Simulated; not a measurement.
**ZrO2 (P2_1/c):Si_Zr, thermodynamic levels from a 96-atom cell**

Aim: at which Fermi levels does Si_Zr in ZrO2 (P2_1/c) change its charge? The model is a cell of 96 host atoms with 1 Zr taken out and 1 Si put in.

Calculated with an electronic-structure code; place-levels on r2SCAN runs: charge-transition levels and formation energies with image-charge correction and potential alignment at the atomic sites; PAW set soft_1.

## Step 1: Starting point

The cell holds 96 atoms: 31 Zr, 64 O and 1 Si. Cell: a = 10.304 Å, b = 10.454 Å, c = 10.658 Å, α = 90.0°, β = 99.4°, γ = 90.0°. It derives from ZrO2 (space group P2_1/c). Nearest the centre at fractional (0.638, 0.521, 0.605): Si88 at 0.00 Å, O90 at 2.05 Å, O24 at 2.07 Å, O68 at 2.15 Å, O77 at 2.16 Å, O91 at 2.17 Å, O93 at 2.26 Å, O58 at 2.27 Å.

Screening for the image-charge correction: ε∞ = principal values (4.99, 5.46, 5.48), ε0 = principal values (17.55, 22.75, 24.92), computed on the host (DFPT, PBEsol, on the r2SCAN cell), and a cell off the functional's own equilibrium shifts the ionic part.

The cell's shortest repeat is 10.3 Å.

## Step 2: The runs of each charge state

Levels follow from differences of total energies between charge states, each relaxed by itself.

Each atom starts 0.05 Å or so off its site in a random direction. Forces are taken at one point at (¼, ¼, ¼). The cell holds 1 electron more than the neutral one, with a uniform background that keeps it neutral on the whole. The electron count is odd, so at least one spin is unpaired; this run locks the moment at 1 μB.

The sampling was tested on the host first: at the k-points planned (1x1x1 shifted 0.25 0.25 0.25) its energy lies 0.000 eV an atom from the dense-mesh value, under the bound of 0.02 eV set for this test; that bounds the host's error, not the defect's.

One state's input; the others differ in charge, spin, start and seed, and in occupations where the table says so.

File qm1_M1.relax/input.yaml:

```yaml
crystal:
  lattice:
    - [10.30448712, 0.0, 0.00352834]
    - [0.0, 10.45403705, 0.0]
    - [-1.74354127, 0.0, 10.51483505]
  atoms:
    - { symbol: Zr, position: [0.36192815, 0.47894413, 0.39512011] }
    - { symbol: Zr, position: [0.36192815, 0.27105587, 0.14512011] }
[... 8 atom lines left out ...]
    - { symbol: O, position: [0.4653976, 0.33315554, 0.32798761] }
[... 11 atom lines left out ...]
    - { symbol: O, position: [0.4653976, 0.33315554, 0.82798761] }
    - { symbol: O, position: [0.4653976, 0.41684446, 0.57798761] }
[... 18 atom lines left out ...]
    - { symbol: O, position: [0.27519842, 0.62868602, 0.51104655] }
[... 5 atom lines left out ...]
    - { symbol: Zr, position: [0.86192815, 0.47894413, 0.39512011] }
[... 8 atom lines left out ...]
    - { symbol: O, position: [0.72480158, 0.37131398, 0.48895345] }
[... 2 atom lines left out ...]
    - { symbol: Zr, position: [0.86192815, 0.47894413, 0.89512011] }
    - { symbol: Zr, position: [0.86192815, 0.27105587, 0.64512011] }
[... 5 atom lines left out ...]
    - { symbol: O, position: [0.72480158, 0.37868602, 0.73895345] }
[... 3 atom lines left out ...]
    - { symbol: O, position: [0.9653976, 0.41684446, 0.57798761] }
[... 2 atom lines left out ...]
    - { symbol: Zr, position: [0.63807185, 0.72894413, 0.35487989] }
[... 1 atom line left out ...]
    - { symbol: O, position: [0.5346024, 0.58315554, 0.42201239] }
[... 8 atom lines left out ...]
    - { symbol: Zr, position: [0.86192815, 0.77105587, 0.64512011] }
    - { symbol: Zr, position: [0.63807185, 0.72894413, 0.85487989] }
    - { symbol: Si, position: [0.63807185, 0.52105587, 0.60487989] }
    - { symbol: O, position: [0.5346024, 0.58315554, 0.92201239] }
    - { symbol: O, position: [0.5346024, 0.66684446, 0.67201239] }
    - { symbol: O, position: [0.77519842, 0.62868602, 0.51104655] }
[... 1 atom line left out ...]
    - { symbol: O, position: [0.77519842, 0.62131398, 0.76104655] }
[... 2 atom lines left out ...]
    - { symbol: O, position: [0.9653976, 0.91684446, 0.57798761] }
  host:
    repeats: [2, 2, 2]
    atoms:
      - { symbol: Zr, position: [0.7238563, 0.95788826, 0.79024022] }
      - { symbol: Zr, position: [0.7238563, 0.54211174, 0.29024022] }
      # ... 10 more atoms of the perfect host
total_charge: -1
basis:
  ecutwfc: 500
  xc_grid: 2
hamiltonian:
  xc: r2scan
  pseudopotentials: { kind: paw, paw: { folder: soft_1 } }
kpoints:
  mp_grid: { grid: [1, 1, 1], shift: [0.25, 0.25, 0.25] }
magnetization:
  spin_polarized: true
  initial_magnetization: 1
  spin_locking: { lock_magnetization: hard }
scf:
  occupations: { method: fixed }
  max_iter: 100
output:
  forces: true
  charged_corrections:
    epsilon: [[5.41, 0.0, 0.17], [0.0, 5.46, 0.0], [0.17, 0.0, 5.06]]
    static_epsilon: [[24.57, 0.0, 1.56], [0.0, 22.75, 0.0], [1.56, 0.0, 17.9]]
    defect_position: [0.638072, 0.521056, 0.60488]
relax:
  f_tol: 0.02
  max_steps: 80
  random_displacement: { amplitude: 0.05, seed: 936 }
checkpoint:
  write: "../qm1_M1.relax.run"
  compress: false
  write_wavefunctions: true
  write_every: 100000
```

Started as:

```bash
$ dft run input.yaml --threads 8 --pin off --max-ram 15073MiB --backend cpu --events-out ev --progress --plain --runs-dir out
```

Defect states can disperse in a cell of this size, so the energy is taken again at a 2×2×2 shifted mesh, on the relaxed structure.

The run of this state that the levels use, under r2SCAN:

File qm1_M1.point/input.yaml:

```yaml
crystal:
  checkpoint: "../qm1_M1.relax.run"
  host: checkpoint
total_charge: -1
basis:
  ecutwfc: 500
  xc_grid: 2
hamiltonian:
  xc: r2scan
  pseudopotentials: { kind: paw, paw: { folder: soft_1 } }
kpoints:
  mp_grid: { grid: [2, 2, 2], shift: [0.5, 0.5, 0.5] }
magnetization:
  spin_polarized: true
  initial_magnetization: 1
  spin_locking: { lock_magnetization: hard }
scf:
  occupations: { method: fermi_dirac, width: 0.01 }
  max_iter: 100
output:
  forces: true
  eigenvalues: true
  charged_corrections:
    epsilon: [[5.41, 0.0, 0.17], [0.0, 5.46, 0.0], [0.17, 0.0, 5.06]]
    static_epsilon: [[24.57, 0.0, 1.56], [0.0, 22.75, 0.0], [1.56, 0.0, 17.9]]
    defect_position: [0.638072, 0.521056, 0.60488]
  eigenstates: { localisation: true }
  populations: true
  efg: {}
  band_densities: [{ bands: [v1, v1] }, { bands: [c1, c1] }]
  write_density: true
  write_potential: true
  volumetric_format: npy
checkpoint:
  read: "../qm1_M1.relax.run"
  write: "../qm1_M1.point.run"
  compress: false
  write_wavefunctions: false
  write_every: 100000
```

Relaxations under r2SCAN at one point at (¼, ¼, ¼); times on 8 threads of Arm Neoverse V2, shared host:

```
charge  moment (μB)  occupations    outcome  steps  largest displacement against the far atoms (Å)     time
    −1            1        fixed  converged     10                                            0.64  8.2 min
     0            0        fixed  converged     10                                            0.59  3.4 min
    +1            1        fixed  converged     18                                            0.50   15 min
```

Single points under r2SCAN at a 2×2×2 shifted mesh; times on 8 threads of Arm Neoverse V2, shared host:

```
charge  moment (μB)  occupations    outcome     time
    −1            1  fermi-dirac  converged  4.8 min
     0            0  fermi-dirac  converged  2.2 min
    +1            1  fermi-dirac  converged  4.9 min
```

Distances (Å) from Si88 to the nearest atoms after relaxation with r2SCAN:

```csv
charge,moment (μB),1.,2.,3.,4.,5.,6.
−1,1,O 1.66,O 1.67,O 1.69,O 2.67,O 2.75,O 2.78
0,0,O 1.71,O 1.76,O 1.80,O 1.81,O 1.87,O 2.56
+1,1,O 1.76,O 1.84,O 1.84,O 1.85,O 1.85,O 1.86
```

## Step 3: Levels against the band edges, r2SCAN

A charged cell interacts with its images and the background, and its potential has another zero than the host's. place-levels removes the first by a point-charge model, screened by the static dielectric constant since the ions have relaxed around the charge, and the second by comparing potentials at atoms far from the defect.

The host is a run of the defect-free crystal in the same cutoffs, grids and k-points, so that basis and sampling errors cancel in part in the differences. The host is run in a cell of 12 atoms on a matching mesh. Its band edges are searched through the zone by a band path, so the gap is smaller than, or equal to, that on the mesh. Chemical potentials are energies per atom of Zr (hcp) and Si (diamond), run with the same functional and cutoff.

File levels.point.yaml:

```yaml
host:
  run: host.point.run
states: [qm1_M1.point.run, q0.point.run, qp1_M1.point.run]
geometry_from:
  qm1_M1.point.run: qm1_M1.relax.run
  q0.point.run: q0.relax.run
  qp1_M1.point.run: qp1_M1.relax.run
  host.point.run: host.relax.run
chemical_potentials:
  Zr:
    energy: -4195.051571
    dataset: "<sha256 of the dataset>"
  Si:
    energy: -639.06578
    dataset: <sha256 of the dataset>
epsilon:
  - [5.41, 0.0, 0.17]
  - [0.0, 5.46, 0.0]
  - [0.17, 0.0, 5.06]
static_epsilon:
  - [24.57, 0.0, 1.56]
  - [0.0, 22.75, 0.0]
  - [1.56, 0.0, 17.9]
vertical:
  - { from: qm1_M1.point.run, to: qm1_M1.point_neutral.run }
  - { from: qp1_M1.point.run, to: qp1_M1.point_neutral.run }
```

Started as:

```bash
$ dft place-levels levels.point.yaml -- --threads 8 --pin off --max-ram 15073MiB
```

Numbers of over 12 decimals in the logs are rounded to 6 here.

Output:

```text
[... repeated set-up lines and file paths are left out, and long positions are rounded to six places ...]
(+1/0) 0.079 eV above the valence edge, 4.080 eV under the conduction edge
(0/-1) 3.952 eV above the valence edge, 0.207 eV under the conduction edge
formation energy of charge +1: +4.519 eV with the Fermi level at the valence edge
formation energy of charge 0: +4.598 eV with the Fermi level at the valence edge
formation energy of charge -1: +8.549 eV with the Fermi level at the valence edge
vertical -1 to 0: no energy, since no alignment is typed
  the change from vertical[0].from (qm1_M1.point.run) to vertical[0].to (qm1_M1.point_neutral.run): by its potential at epsilon [[5.41, 0, 0.17], [0, 5.46, 0], [0.17, 0, 5.06]] it stands at 0.646 0.521 0.601, with an rms radius of about 1.3 Å (0.8 0.8 0.7 Å [...]
vertical +1 to 0: no energy, since no alignment is typed
  the change from vertical[1].from (qp1_M1.point.run) to vertical[1].to (qp1_M1.point_neutral.run): by its potential at epsilon [[5.41, 0, 0.17], [0, 5.46, 0], [0.17, 0, 5.06]] it stands at 0.558 0.610 0.665, with an rms radius of about 0.8 Å (0.5 0.6 0.1 Å [...]
  edges by r2scan, gap 4.159 eV; the host is sampled to repeats of 27.12 Å
  the defect's cells are sampled to repeats of 27.12 Å, like sampling
  charge +1: -167273.7864 eV with its correction of -0.148 eV, at epsilon [[24.57, 0, 1.56], [0, 22.75, 0], [1.56, 0, 17.9]], aligned at sites: -0.2381 eV, mean over 48 atomic sites at or beyond 5.15 Å from the defect at [0.6381, 0.5211, 0.6049], with [...]
  charge 0: +0.000 eV for its dipole among its images, +0.094 omitted
  charge -1: -167249.7068 eV with its correction of +0.266 eV, at epsilon [[24.57, 0, 1.56], [0, 22.75, 0], [1.56, 0, 17.9]], aligned at sites: -0.1752 eV, mean over 48 atomic sites at or beyond 5.15 Å from the defect at [0.6381, 0.5211, 0.6049], with [...]
  of states[2] (qp1_M1.point.run): the far atoms show a dipole or second moment of the defect's charge, for which the correction takes or leaves out 0.216 eV: further moments aren't read, and the relaxed atoms' own pattern can pass for one, so compare a [...]
  of states[1] (q0.point.run): the far atoms show a dipole or second moment of the defect's charge, for which the correction takes or leaves out 0.094 eV: further moments aren't read, and the relaxed atoms' own pattern can pass for one, so compare a larger [...]
  of states[0] (qm1_M1.point.run): the far atoms show a dipole or second moment of the defect's charge, for which the correction takes or leaves out 0.072 eV: further moments aren't read, and the relaxed atoms' own pattern can pass for one, so compare a [...]
  of vertical[0].from (qm1_M1.point.run): its displacements don't fall off away from the defect: farther atoms stand 0.024 Å off the host's places. [...]
  of vertical[0].to (qm1_M1.point_neutral.run): its displacements don't fall off away from the defect: farther atoms stand 0.024 Å off the host's places. [...]
  of vertical[1].from (qp1_M1.point.run): its displacements don't fall off away from the defect: farther atoms stand 0.038 Å off the host's places. [...]
  of vertical[1].to (qp1_M1.point_neutral.run): its displacements don't fall off away from the defect: farther atoms stand 0.038 Å off the host's places. [...]
```

Elapsed: 0.31 s, on 8 threads of Arm Neoverse V2, shared host.

Levels between the charges placed, in eV above the valence top:

|  | gap (eV) | (+1/0) | (0/−1) |
| --- | --- | --- | --- |
| r2SCAN | 4.16 | 0.08 | 3.95 |

Corrections by state:

```csv
charge,moment (μB),image terms and alignment (eV),band filling (eV),ε used,"over the lowest of its charge, as the program ranks them, band filling apart (eV)"
+1,1.0,-0.148,-,"principal values (17.55, 22.75, 24.92)",0.000
0,0.0,0.000,-,-,0.000
−1,1.0,0.266,-,"principal values (17.55, 22.75, 24.92)",0.000
```

The charged structures listed were also run neutral, and place-levels reads from each pair, by the potential or the spins, how wide the charge is by which they differ; that can be the carrier of either run.

```
charge  rms radius (Å)  spread where it is widest against the cell (Å)  wide from (Å)  reading
    +1             0.8                                            0.63           1.81   narrow
    −1             1.3                                            0.79           1.76   narrow
```

The neutral runs of these pairs need not share the spin of the lowest neutral state, and very wide values only mean spread over the cell.

From the program's caveats on the states, each cut to its opening words:

- charge +1 (1 μB): the far atoms show a dipole or second moment of the defect's charge, for which the correction takes or leaves out 0.216 eV: further moments aren't read, and [...]
- charge +1 (1 μB): its displacements don't fall off away from the defect: farther atoms stand 0.038 Å off the host's places
- charge +1 (1 μB), −1 (1 μB): flagged: stability check not made
- charge 0: the far atoms show a dipole or second moment of the defect's charge, for which the correction takes or leaves out 0.094 eV: further moments aren't read, and [...]
- charge 0: its displacements don't fall off away from the defect: farther atoms stand 0.046 Å off the host's places
- charge −1 (1 μB): the far atoms show a dipole or second moment of the defect's charge, for which the correction takes or leaves out 0.072 eV: further moments aren't read, and [...]
- charge −1 (1 μB): its displacements don't fall off away from the defect: farther atoms stand 0.024 Å off the host's places

The host's formation energy from the elements is -3.743 eV per atom; it sets how far the chemical potentials can move.

Limit set by the element alone; other compounds of these elements are not counted. Chemical potentials from the elements' reference states: O 0.00 eV, Zr -11.23 eV, Si 0.00 eV. Formation energies (O-rich), with the Fermi level at the valence top and at the conduction bottom (gap 4.16 eV):

```csv
charge,at valence top (eV),at conduction bottom (eV),correction included (eV)
+1,-6.71,-2.55,-0.15
0,-6.63,-6.63,0.00
−1,-2.68,-6.84,0.27
```

Fermi level (eV), lowest formation energy (eV) and a bar from the least value:
```
     0.00      -6.71 ###################
     0.38      -6.63 ##############################
     0.76      -6.63 ##############################
     1.13      -6.63 ##############################
     1.51      -6.63 ##############################
     1.89      -6.63 ##############################
     2.27      -6.63 ##############################
     2.65      -6.63 ##############################
     3.03      -6.63 ##############################
     3.40      -6.63 ##############################
     3.78      -6.63 ##############################
     4.16      -6.84
```

Limit set by the element alone; other compounds of these elements are not counted. Chemical potentials from the elements' reference states: Zr 0.00 eV, O -5.61 eV, Si 0.00 eV. Formation energies (Zr-rich), with the Fermi level at the valence top and at the conduction bottom (gap 4.16 eV):

```csv
charge,at valence top (eV),at conduction bottom (eV),correction included (eV)
+1,4.52,8.68,-0.15
0,4.60,4.60,0.00
−1,8.55,4.39,0.27
```

| Fermi level (eV) | lowest formation energy (eV) |
| --- | --- |
| 0.00 | 4.52 |
| 0.38 | 4.60 |
| 0.76 | 4.60 |
| 1.13 | 4.60 |
| 1.51 | 4.60 |
| 1.89 | 4.60 |
| 2.27 | 4.60 |
| 2.65 | 4.60 |
| 3.03 | 4.60 |
| 3.40 | 4.60 |
| 3.78 | 4.60 |
| 4.16 | 4.39 |

## Step 4: Effect of the sampling

The relaxations' own energies give the levels at their sampling, for comparison.

File levels.relax_mesh.yaml:

```yaml
host:
  run: host.relax.run
states: [qm1_M1.relax.run, q0.relax.run, qp1_M1.relax.run]
chemical_potentials:
  Zr:
    energy: -4195.051571
    dataset: "<sha256 of the dataset>"
  Si:
    energy: -639.06578
    dataset: <sha256 of the dataset>
```

Started as:

```bash
$ dft place-levels levels.relax_mesh.yaml -- --threads 8 --pin off --max-ram 15073MiB
```

Output:

```text
(+1/0) 0.079 eV above the valence edge, 4.080 eV under the conduction edge
(0/-1) 3.950 eV above the valence edge, 0.208 eV under the conduction edge
formation energy of charge +1: +4.520 eV with the Fermi level at the valence edge
formation energy of charge 0: +4.599 eV with the Fermi level at the valence edge
formation energy of charge -1: +8.549 eV with the Fermi level at the valence edge
  edges by r2scan, gap 4.159 eV; the host is sampled to repeats of 14.68 Å
[... the lines on each state left out ...]
```

The job ended after 0.09 s (8 threads).

Levels between neighbouring charges, in eV above the valence top:

```
                        gap (eV)  (+1/0)  (0/−1)
one point at (¼, ¼, ¼)      4.16    0.08    3.95
  a 2×2×2 shifted mesh      4.16    0.08    3.95
```

Going from one point at (¼, ¼, ¼) to a 2×2×2 shifted mesh moves the levels that carry no band-filling term by up to 0.00 eV and formation energies against the elements by up to 0.00 eV.

## Step 5: Summary of results

| Property | Result |
| --- | --- |
| gap of the host | 4.16 eV (r2SCAN) |
| level (plus 1/0) | 0.08 eV above the valence top |
| level (0/minus 1) | 3.95 eV above the valence top |
| lowest of the charges placed, just above the valence top (0.02 eV) | +1 |
| lowest of the charges placed, just below the conduction bottom (0.02 eV) | −1 |
| lowest formation energy at mid-gap of the charges run, O-rich | -6.63 eV |
| lowest formation energy at mid-gap of the charges run, Zr-rich | 4.60 eV |

What this shows: Of the charges placed (−1, 0 and +1), the lowest changes at 0.08 eV (+1/0) and 3.95 eV (0/−1) above the valence top, in a gap of 4.16 eV. (+1/0) and (0/−1) lie nearer to a band edge than the share of the finite-size correction in them (0.15 and 0.27 eV), and that correction holds for a localised charge alone. (+1/0) lies 0.08 eV from a band edge, less than the doubt on such levels. Charges above +1 and below −1 were not placed, so these runs say nothing of levels that involve them. States placed: +1 at 1 μB; 0 at 0 μB; −1 at 1 μB. Other spin states or structures, where not listed, weren't placed. Si is taken at its element; compounds, which aren't counted here, bound the chemical potentials and would shift these formation energies. The lowest formation energy (O-rich) is negative across the gap, so the defect would form by itself: these chemical potentials lie beyond what competing compounds allow, or the host is unstable against it. Going from one point at (¼, ¼, ¼) to a 2×2×2 shifted mesh moves the levels that carry no band-filling term by up to 0.00 eV and formation energies against the elements by up to 0.00 eV. What this leaves open: r2SCAN makes the gap too small and tends to spread out bound carriers; where a gas molecule sets a chemical potential or the host's formation energy, its binding is uncorrected.

[Logs are printed without paths, hosts, clocks, repeated set-up lines and the standing remarks that a program may print on its own settings, such as how far it seeks lower states.]

[Hosts, paths, dates, database ids (printed as entryN), source tags and the programs' standing remarks are cut or masked in the printed files.]

[Where a table of states has a column of steps, it counts the stored structures, which are thinned; the runs took as many ionic steps or more.]

[A defect's name tells the site on which it was built; relaxed atoms can leave that site.]

[For some hosts the program warned that the k-mesh of the response run may be too coarse for force constants and the static dielectric constant; such warnings are not shown here.]
